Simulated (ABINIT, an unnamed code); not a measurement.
# Quasiparticle gap of Ca2H6Os (Fm-3m) in ABINIT, part 2 of 3

Wanted: ground state, empty states, screening and self-energy for Ca2H6Os (Fm-3m).

ABINIT 10.8.3.22 (patched build); PBEsol and many-body steps on it, plane waves. Known limits of the many-body steps: not at the basis limit; no spin polarisation; d states lean on the start; no spin-orbit coupling; coarse k mesh.

So far. Step 2 (Ground state): The gap is indirect, with the least direct gap 0.007 eV higher.

## 3. Bands along the symmetry lines

Level of this step: DFT, PBEsol, plane waves, norm-conserving pseudopotentials (ABINIT).

The cheap functional maps the bands first; the places of the edges decide which points the dearer methods must see.

Input file run.abi:

```
acell 3*1.0 Angstrom
rprim 
  -0.000000000000 3.614821300000 3.614821300000
  3.614821300000 -0.000000000000 3.614821300000
  3.614821300000 3.614821300000 -0.000000000000
ntypat 3
znucl 20 1 76
natom 9
typat 1 1 2 2 2 2 2 2 3
xred 
  0.250000000000 0.250000000000 0.250000000000
  0.750000000000 0.750000000000 0.750000000000
  0.762819760000 0.237180240000 0.237180240000
  0.237180240000 0.762819760000 0.762819760000
  0.237180240000 0.762819760000 0.237180240000
  0.762819760000 0.237180240000 0.762819760000
  0.237180240000 0.237180240000 0.762819760000
  0.762819760000 0.762819760000 0.237180240000
  0.000000000000 0.000000000000 0.000000000000
pp_dirpath "pseudos"
pseudos "Ca.upf, H.upf, Os.upf"
ecut 33
iscf -2
irdden 1
kptopt 0
nkpt 26
kpt 
  0.00000000 0.00000000 0.00000000
  0.12500000 0.00000000 0.12500000
  0.25000000 0.00000000 0.25000000
  0.37500000 0.00000000 0.37500000
  0.50000000 0.00000000 0.50000000
  0.53125000 0.06250000 0.53125000
  0.56250000 0.12500000 0.56250000
  0.59375000 0.18750000 0.59375000
  0.62500000 0.25000000 0.62500000
  0.37500000 0.37500000 0.75000000
  0.28125000 0.28125000 0.56250000
  0.18750000 0.18750000 0.37500000
  0.09375000 0.09375000 0.18750000
  0.00000000 0.00000000 0.00000000
  0.12500000 0.12500000 0.12500000
  0.25000000 0.25000000 0.25000000
  0.37500000 0.37500000 0.37500000
  0.50000000 0.50000000 0.50000000
  0.50000000 0.43750000 0.56250000
  0.50000000 0.37500000 0.62500000
  0.50000000 0.31250000 0.68750000
  0.50000000 0.25000000 0.75000000
  0.50000000 0.18750000 0.68750000
  0.50000000 0.12500000 0.62500000
  0.50000000 0.06250000 0.56250000
  0.50000000 0.00000000 0.50000000
istwfk *1
nband 28
nbdbuf 2
tolwfr 1e-08
nstep 40
prtwf 0
prtvol 0
indata_prefix "in"
outdata_prefix "out"
tmpdata_prefix "tmp"
```

The run is started by

```sh
$ abinit run.abi > log
```

Numbers of over 12 decimals in the logs are rounded to 6 here.

The log of the run:

```text
.Version 10.8.3.22 of ABINIT. v10.8.2 released Aug 2026.

 Symmetries : space group Fm -3 m (#225); Bravais cF (face-center cubic)
[... echo of the input left out ...]
== DATASET  1 ==================================================================
-   mpi_nproc: 1, omp_nthreads: -1 (-1 if OMP is not activated)

--- !DatasetInfo
iteration_state: {dtset: 1, }
dimensions: {natom: 9, nkpt: 26, mband: 28, nsppol: 1, nspinor: 1, nspden: 1, mpw: 5817, }
cutoff_energies: {ecut:  33.0, pawecutdg:  -1.0, }
electrons: {nelect:   4.20000000E+01, charge:   0.00000000E+00, occopt:   1.00000000E+00, tsmear:   1.00000000E-02, }

 Real(R)+Recip(G) space primitive vectors, cartesian coordinates (Bohr,Bohr^-1):
 R(1)=  0.0000000  6.8310223  6.8310223  G(1)= -0.0731955  0.0731955  0.0731955
 R(2)=  6.8310223  0.0000000  6.8310223  G(2)=  0.0731955 -0.0731955  0.0731955
 R(3)=  6.8310223  6.8310223  0.0000000  G(3)=  0.0731955  0.0731955 -0.0731955
 Unit cell volume ucvol=  6.3751014E+02 bohr^3
 Angles (23,13,12)=  6.00000000E+01  6.00000000E+01  6.00000000E+01 degrees

 getcut: wavevector=  0.0000  0.0000  0.0000  ngfft=  50  50  50
         ecut(hartree)=     33.000   => boxcut(ratio)=   2.00226

--- Pseudopotential description ------------------------------------------------
- Ca Generated using ONCVPSP code by D. R. Hamann
- 20.00000  10.00000  180301                  znucl, zion, pspdat
12 -116133 2 -1 1746                          pspcod,pspxc,lmax,lloc,mmax
     nproj     2     2     2     0
  pspatm : epsatm=   12.46101000
         --- l  ekb(1:nproj) -->
             0   10.054847    0.973777
             1    2.998958    0.458102
             2   -3.447298   -1.091650
 pspatm: atomic psp has been read  and splines computed

- H Generated using ONCVPSP code by D. R. Hamann
-  1.00000   1.00000  180301                  znucl, zion, pspdat
12 -116133 1 -1 1180                          pspcod,pspxc,lmax,lloc,mmax
     nproj     2     1     0     0
  pspatm : epsatm=    0.35585368
         --- l  ekb(1:nproj) -->
[...]
1   -0.494138
 pspatm: atomic psp has been read  and splines computed

- Os Generated using ONCVPSP code by D. R. Hamann
- 76.00000  16.00000  180301                  znucl, zion, pspdat
12 -116133 3 -1 1328                          pspcod,pspxc,lmax,lloc,mmax
     nproj     2     2     2     2
  pspatm : epsatm=   26.11825285
         --- l  ekb(1:nproj) -->
[...]
pspatm: atomic psp has been read  and splines computed

--------------------------------------------------------------------------------

================================================================================
 prteigrs : about to open file out_EIG
 Non-SCF case, kpt    1 (  0.00000  0.00000  0.00000), residuals and eigenvalues=
  4.56E-09  2.60E-09  3.27E-09  7.25E-09  3.86E-09  7.01E-09  2.04E-09  4.11E-09
[...]
Non-SCF case, kpt   26 (  0.50000  0.00000  0.50000), residuals and eigenvalues=
[...]
-2.8707E-02 -3.7975E-03  3.7258E-02  5.2629E-02  1.0370E-01  1.0370E-01
  1.3996E-01  1.6965E-01  1.6965E-01  2.6536E-01  3.0027E-01  3.4337E-01
[...]
--- !ResultsGS
iteration_state: {dtset: 1, }
comment   : Summary of ground state results
lattice_vectors:
- [ -0.0000000,   6.8310223,   6.8310223, ]
- [  6.8310223,  -0.0000000,   6.8310223, ]
- [  6.8310223,   6.8310223,  -0.0000000, ]
lattice_lengths: [   9.66052,    9.66052,    9.66052, ]
lattice_angles: [ 60.000,  60.000,  60.000, ] # degrees, (23, 13, 12)
lattice_volume:   6.3751014E+02
convergence: {deltae:  0.000E+00, res2:  0.000E+00, residm:  9.988E-09, diffor:  0.000E+00, }
etotal    :  -1.82108426E+02
entropy   :   0.00000000E+00
fermie    :   1.69893292E-01
cartesian_stress_tensor: null
pressure_GPa: null
xred      :
- [  2.5000E-01,   2.5000E-01,   2.5000E-01, Ca]
- [  7.5000E-01,   7.5000E-01,   7.5000E-01, Ca]
- [  7.6282E-01,   2.3718E-01,   2.3718E-01,  H]
- [  2.3718E-01,   7.6282E-01,   7.6282E-01,  H]
- [  2.3718E-01,   7.6282E-01,   2.3718E-01,  H]
- [  7.6282E-01,   2.3718E-01,   7.6282E-01,  H]
- [  2.3718E-01,   2.3718E-01,   7.6282E-01,  H]
- [  7.6282E-01,   7.6282E-01,   2.3718E-01,  H]
- [  0.0000E+00,   0.0000E+00,   0.0000E+00, Os]
cartesian_forces: null
force_length_stats: {min: null, max: null, mean: null, }

 Integrated electronic density in atomic spheres:
 ------------------------------------------------
 Atom  Sphere_radius  Integrated_density
[...]
================================================================================

 ----iterations are completed or convergence reached----

 Mean square residual over all n,k,spin=   58.897E-10; max=  99.880E-10
 reduced coordinates (array xred) for    9 atoms
[...]
0.762819760000      0.762819760000      0.237180240000
       0.000000000000      0.000000000000      0.000000000000

 cartesian coordinates (angstrom) at end:
[...]
length scales=  1.889726125908  1.889726125908  1.889726125908 bohr
              =  1.000000000000  1.000000000000  1.000000000000 angstroms
 prteigrs : about to open file out_EIG
 Eigenvalues (hartree) for nkpt=  26  k points:
 kpt#   1, nband= 28, wtk=  1.00000, kpt=  0.0000  0.0000  0.0000 (reduced coord)
[...]
kpt#   2, nband= 28, wtk=  1.00000, kpt=  0.1250  0.0000  0.1250 (reduced coord)
[...]
kpt#   3, nband= 28, wtk=  1.00000, kpt=  0.2500  0.0000  0.2500 (reduced coord)
[...]
kpt#  25, nband= 28, wtk=  1.00000, kpt=  0.5000  0.0625  0.5625 (reduced coord)
[...]
0.34266    0.35240    0.39608    0.39662
 kpt#  26, nband= 28, wtk=  1.00000, kpt=  0.5000  0.0000  0.5000 (reduced coord)
[...]
-0.57256   -0.56587   -0.56587   -0.56517   -0.02871   -0.00380    0.03726    0.05263
   0.10370    0.10370    0.13996    0.16965    0.16965    0.26536    0.30027    0.34337
   0.34403    0.34403    0.39895    0.39927

== END DATASET(S) ==============================================================
================================================================================

 -outvars: echo values of variables after computation  --------
            nband          28
             nkpt          26
          spgroup         225
 [... the other variables as echoed above ...]

 Calculation completed.
```

This step gave:

| Quantity | Value |
| --- | --- |
| gap | 2.596 eV |
| k of the valence top | 0.5, 0.25, 0.75 |
| k of the conduction bottom | 0.5, 0, 0.5 |
| least direct gap | 2.604 eV |

The gap is 2.596 eV, −0.002 eV from the run before at this level.

Electronic bands along the path, in eV, zero at the top of the highest filled band:

```
    point  band 18  band 19  band 20  band 21  band 22  band 23  band 24  band 25
        Γ    -2.09    -0.18    -0.18    -0.18     4.36     4.36     4.79     6.58
  halfway    -1.95    -0.48    -0.10    -0.10     3.64     3.98     5.39     5.40
        X    -1.80    -0.82    -0.01    -0.01     2.60     3.55     4.72     4.74
  halfway    -1.71    -0.67    -0.03    -0.01     2.71     3.63     4.46     4.67
        U    -1.51    -0.44    -0.07    -0.03     2.94     3.89     4.33     4.50
jump to K    -1.51    -0.44    -0.07    -0.03     2.94     3.89     4.33     4.50
  halfway    -1.50    -0.29    -0.17    -0.14     3.92     4.23     4.77     5.36
        Γ    -2.09    -0.18    -0.18    -0.18     4.36     4.36     4.79     6.58
  halfway    -1.72    -0.30    -0.16    -0.16     4.25     4.25     5.12     5.69
        L    -1.34    -0.38    -0.14    -0.14     4.04     4.31     4.31     4.75
  halfway    -1.42    -0.23    -0.19    -0.08     3.32     4.24     4.37     4.46
        W    -1.71    -0.22    -0.22     0.00     3.08     4.07     4.07     4.40
  halfway    -1.75    -0.55    -0.05     0.00     2.81     3.71     4.36     4.60
        X    -1.80    -0.82    -0.01    -0.01     2.60     3.55     4.72     4.74
```

## 4. Empty states on the mesh, 2×2×2 mesh, 190 bands

The sums over transitions need many empty states on a uniform mesh; this step solves for them.

Input file run.abi:

```
acell 3*1.0 Angstrom
rprim 
  -0.000000000000 3.614821300000 3.614821300000
  3.614821300000 -0.000000000000 3.614821300000
  3.614821300000 3.614821300000 -0.000000000000
ntypat 3
znucl 20 1 76
natom 9
typat 1 1 2 2 2 2 2 2 3
xred 
  0.250000000000 0.250000000000 0.250000000000
  0.750000000000 0.750000000000 0.750000000000
  0.762819760000 0.237180240000 0.237180240000
  0.237180240000 0.762819760000 0.762819760000
  0.237180240000 0.762819760000 0.237180240000
  0.762819760000 0.237180240000 0.762819760000
  0.237180240000 0.237180240000 0.762819760000
  0.762819760000 0.762819760000 0.237180240000
  0.000000000000 0.000000000000 0.000000000000
pp_dirpath "pseudos"
pseudos "Ca.upf, H.upf, Os.upf"
ecut 33
ngkpt 2 2 2
nshiftk 1
shiftk 0 0 0
kptopt 1
chksymbreak 0
iscf -2
irdden 1
istwfk *1
nband 190
nbdbuf 16
tolwfr 1e-09
nstep 60
prtvol 0
indata_prefix "in"
outdata_prefix "out"
tmpdata_prefix "tmp"
```

The run is started by

```sh
$ abinit run.abi > log
```

The log of the run:

```text
.Version 10.8.3.22 of ABINIT. v10.8.2 released Aug 2026.

 Symmetries : space group Fm -3 m (#225); Bravais cF (face-center cubic)
[... echo of the input left out ...]
== DATASET  1 ==================================================================
-   mpi_nproc: 1, omp_nthreads: -1 (-1 if OMP is not activated)

--- !DatasetInfo
iteration_state: {dtset: 1, }
dimensions: {natom: 9, nkpt: 3, mband: 190, nsppol: 1, nspinor: 1, nspden: 1, mpw: 5817, }
cutoff_energies: {ecut:  33.0, pawecutdg:  -1.0, }
electrons: {nelect:   4.20000000E+01, charge:   0.00000000E+00, occopt:   1.00000000E+00, tsmear:   1.00000000E-02, }

 Real(R)+Recip(G) space primitive vectors, cartesian coordinates (Bohr,Bohr^-1):
 R(1)=  0.0000000  6.8310223  6.8310223  G(1)= -0.0731955  0.0731955  0.0731955
 R(2)=  6.8310223  0.0000000  6.8310223  G(2)=  0.0731955 -0.0731955  0.0731955
 R(3)=  6.8310223  6.8310223  0.0000000  G(3)=  0.0731955  0.0731955 -0.0731955
 Unit cell volume ucvol=  6.3751014E+02 bohr^3
 Angles (23,13,12)=  6.00000000E+01  6.00000000E+01  6.00000000E+01 degrees

 getcut: wavevector=  0.0000  0.0000  0.0000  ngfft=  50  50  50
         ecut(hartree)=     33.000   => boxcut(ratio)=   2.00226

--- Pseudopotential description ------------------------------------------------
- Ca Generated using ONCVPSP code by D. R. Hamann
- 20.00000  10.00000  180301                  znucl, zion, pspdat
12 -116133 2 -1 1746                          pspcod,pspxc,lmax,lloc,mmax
     nproj     2     2     2     0
  pspatm : epsatm=   12.46101000
         --- l  ekb(1:nproj) -->
             0   10.054847    0.973777
             1    2.998958    0.458102
             2   -3.447298   -1.091650
 pspatm: atomic psp has been read  and splines computed

- H Generated using ONCVPSP code by D. R. Hamann
-  1.00000   1.00000  180301                  znucl, zion, pspdat
12 -116133 1 -1 1180                          pspcod,pspxc,lmax,lloc,mmax
     nproj     2     1     0     0
  pspatm : epsatm=    0.35585368
         --- l  ekb(1:nproj) -->
[...]
1   -0.494138
 pspatm: atomic psp has been read  and splines computed

- Os Generated using ONCVPSP code by D. R. Hamann
- 76.00000  16.00000  180301                  znucl, zion, pspdat
12 -116133 3 -1 1328                          pspcod,pspxc,lmax,lloc,mmax
     nproj     2     2     2     2
  pspatm : epsatm=   26.11825285
         --- l  ekb(1:nproj) -->
[...]
pspatm: atomic psp has been read  and splines computed

--------------------------------------------------------------------------------

================================================================================
 prteigrs : about to open file out_EIG
 Non-SCF case, kpt    1 (  0.00000  0.00000  0.00000), residuals and eigenvalues=
  2.81E-10  8.07E-11  1.43E-10  1.13E-10  5.74E-10  4.53E-10  4.30E-10  5.91E-10
[...]
1.96E-10  3.99E-10  1.04E-10  3.87E-10  7.44E-10  6.87E-10  9.92E-10  4.36E-10
[...]
5.67E-05  2.80E-04  3.53E-05  1.68E-04  4.95E-04  1.72E-04
 -2.9098E+00 -1.4187E+00 -1.4187E+00 -1.4187E+00 -1.2638E+00 -1.2622E+00
 -5.7168E-01 -5.7168E-01 -5.7168E-01 -5.6639E-01 -5.6639E-01 -5.6639E-01
[...]
2.9065E+00  2.9065E+00  2.9065E+00  2.9416E+00  2.9418E+00  2.9423E+00
  2.9661E+00  2.9666E+00  2.9702E+00  2.9780E+00
 prteigrs : prtvol=0 or 1, do not print more k-points.

--- !ResultsGS
iteration_state: {dtset: 1, }
comment   : Summary of ground state results
lattice_vectors:
- [ -0.0000000,   6.8310223,   6.8310223, ]
- [  6.8310223,  -0.0000000,   6.8310223, ]
- [  6.8310223,   6.8310223,  -0.0000000, ]
lattice_lengths: [   9.66052,    9.66052,    9.66052, ]
lattice_angles: [ 60.000,  60.000,  60.000, ] # degrees, (23, 13, 12)
lattice_volume:   6.3751014E+02
convergence: {deltae:  0.000E+00, res2:  0.000E+00, residm:  9.920E-10, diffor:  0.000E+00, }
etotal    :  -1.82108426E+02
entropy   :   0.00000000E+00
fermie    :   1.69893292E-01
cartesian_stress_tensor: null
pressure_GPa: null
xred      :
- [  2.5000E-01,   2.5000E-01,   2.5000E-01, Ca]
- [  7.5000E-01,   7.5000E-01,   7.5000E-01, Ca]
- [  7.6282E-01,   2.3718E-01,   2.3718E-01,  H]
- [  2.3718E-01,   7.6282E-01,   7.6282E-01,  H]
- [  2.3718E-01,   7.6282E-01,   2.3718E-01,  H]
- [  7.6282E-01,   2.3718E-01,   7.6282E-01,  H]
- [  2.3718E-01,   2.3718E-01,   7.6282E-01,  H]
- [  7.6282E-01,   7.6282E-01,   2.3718E-01,  H]
- [  0.0000E+00,   0.0000E+00,   0.0000E+00, Os]
cartesian_forces: null
force_length_stats: {min: null, max: null, mean: null, }

 Integrated electronic density in atomic spheres:
 ------------------------------------------------
 Atom  Sphere_radius  Integrated_density
[...]
================================================================================

 ----iterations are completed or convergence reached----

 Mean square residual over all n,k,spin=   40.036E-11; max=  99.198E-11
 reduced coordinates (array xred) for    9 atoms
[...]
0.762819760000      0.762819760000      0.237180240000
       0.000000000000      0.000000000000      0.000000000000

 cartesian coordinates (angstrom) at end:
    1      1.807411     1.807411     1.807411
    2      5.422232     5.422232     5.422232
[...]
8      3.614821     3.614821     5.514914
    9      0.000000     0.000000     0.000000
 length scales=  1.889726125908  1.889726125908  1.889726125908 bohr
              =  1.000000000000  1.000000000000  1.000000000000 angstroms
 prteigrs : about to open file out_EIG
 Eigenvalues (hartree) for nkpt=   3  k points:
 kpt#   1, nband=190, wtk=  0.12500, kpt=  0.0000  0.0000  0.0000 (reduced coord)
[...]
2.69139    2.69139    2.69139    2.72850    2.72850    2.72850    2.73674    2.73674
   2.73674    2.89049    2.89049    2.89050    2.90652    2.90653    2.90653    2.94158
   2.94176    2.94229    2.96615    2.96661    2.97020    2.97800
 prteigrs : prtvol=0 or 1, do not print more k-points.

== END DATASET(S) ==============================================================
================================================================================

 -outvars: echo values of variables after computation  --------
            nband         190
             nkpt           3
          spgroup         225
 [... the other variables as echoed above ...]

 Calculation completed.
```

This step gave:

```yaml
gap: 2.604 eV
k_of_the_valence_top: 0.5, 0.5, 0
k_of_the_conduction_bottom: 0.5, 0.5, 0
least_direct_gap: 2.604 eV
k_points_computed: 3
lowest_point_of_the_top_converged_band_above_the_valence_top: 69.6299 eV
```

On this mesh the gap is 2.604 eV.

## 5. Screening, 2×2×2 mesh, 174 bands, screening to 176.9 eV

The RPA dielectric matrix is built and inverted for each q.

This step: RPA screening on PBEsol, plane waves, norm-conserving pseudopotentials.

Edit run.abi of step 4 so:

```diff
@@ -27,10 +27,11 @@
 chksymbreak 0
-iscf -2
-irdden 1
 istwfk *1
-nband 190
-nbdbuf 16
-tolwfr 1e-09
-nstep 60
-prtvol 0
+occopt 1
+irdwfk 1
+optdriver 3
+nband 174
+ecuteps 6.5
+inclvkb 2
+awtr 1
+symchi 1
 indata_prefix "in"
```

The run is started by

```sh
$ abinit run.abi > log
```

The log of the run:

```text
.Version 10.8.3.22 of ABINIT. v10.8.2 released Aug 2026.

 Symmetries : space group Fm -3 m (#225); Bravais cF (face-center cubic)
[... echo of the input left out ...]
== DATASET  1 ==================================================================
-   mpi_nproc: 1, omp_nthreads: -1 (-1 if OMP is not activated)

--- !DatasetInfo
iteration_state: {dtset: 1, }
dimensions: {natom: 9, nkpt: 3, mband: 174, nsppol: 1, nspinor: 1, nspden: 1, mpw: 5817, }
cutoff_energies: {ecut:  33.0, pawecutdg:  -1.0, }
electrons: {nelect:   4.20000000E+01, charge:   0.00000000E+00, occopt:   1.00000000E+00, tsmear:   1.00000000E-02, }

 SCREENING: Calculation of the susceptibility and dielectric matrices

 Based on a program developped by R.W. Godby, V. Olevano, G. Onida, and L. Reining.
 Incorporated in ABINIT by V. Olevano, G.-M. Rignanese, and M. Torrent.
.Using double precision arithmetic ; gwpc =  8

[... cell and pseudopotentials left out ...]
--------------------------------------------------------------------------------

 ==== K-mesh for the wavefunctions ====
 Number of points in the irreducible wedge :     3
[... list of points left out ...]
 Together with 48 symmetry operations and time-reversal symmetry
 yields     8 points in the full Brillouin Zone.

 ==== Q-mesh for the screening function ====
 Number of points in the irreducible wedge :     3
[... list of points left out ...]
 Together with 48 symmetry operations and time-reversal symmetry
 yields     8 points in the full Brillouin Zone.

 setmesh: FFT mesh size selected  =    36x   36x   36
          total number of points  =        46656

 vcoul_init : cutoff-mode = AUXILIARY_FUNCTION
 q-points for optical limit:   1
     1)      0.000010    0.000020    0.000030

- screening: taking advantage of time-reversal symmetry
- Maximum band index for partially occupied states nbvw = 21
- Remaining bands to be divided among processors   nbcw = 153
- Number of bands treated by each node ~153

 Number of electrons calculated from density =   42.0000; Expected =   42.0000
 average of density, n =  0.065881
 r_s =    1.5360
 omega_plasma =   24.7592 [eV]

 calculating chi0 at frequencies [eV] :
  1    0.000000E+00    0.000000E+00
  2    0.000000E+00    2.475921E+01

--------------------------------------------------------------------------------
  q-point number  1        q = ( 0.000000, 0.000000, 0.000000) [r.l.u.]
--------------------------------------------------------------------------------
[... chi0 elements left out ...]
 For q-point:  0.000010 0.000020 0.000030
  dielectric constant =   4.7417
  dielectric constant without local fields =   5.7447

  Average fulfillment of the sum rule on Im[epsilon] for q-point    1 :     73.42  [%]
[... wings left out ...]
  q-point number  2        q = ( 0.500000, 0.000000, 0.000000) [r.l.u.]
--------------------------------------------------------------------------------
[... chi0 elements left out ...]
  Average fulfillment of the sum rule on Im[epsilon] for q-point    2 :     78.14  [%]

 [... 1 further q-points ...]
```

This step gave:

* ε∞ with local fields, on this mesh, along the program's q direction: 4.742
* the same without local fields: 5.745
* plasma frequency: 24.76 eV
* plane waves in the screening matrix: 531

Local fields lower ε∞ by 17 %. On a Γ-centred mesh this coarse the value itself is usually too large, while a short band sum pulls it down.

(Continued in part 3 of 3.)

[Paths, hosts, dates, memory and timing lines, banners, echoed tables and standing remarks are left out of the program output.]

[Logs are printed without paths, hosts, clocks, repeated set-up lines and the standing remarks that a program may print on its own settings, such as how far it seeks lower states.]

[Runs of the session that timed out or met a known fault of the program may be left out.]

[Hosts, paths, dates, database ids (printed as entryN), source tags and the programs' standing remarks are cut or masked in the printed files.]

[G0W0 gaps are taken among the corrected bands and points alone; a level outside them can change the order at an edge.]

[Where the unnamed code stands beside ABINIT at settings called matched, ABINIT's density can come from a denser mesh and the files from another edition; pairs whose starting gaps differed by over 0.03 eV were left out, so agreement reads better than it is.]
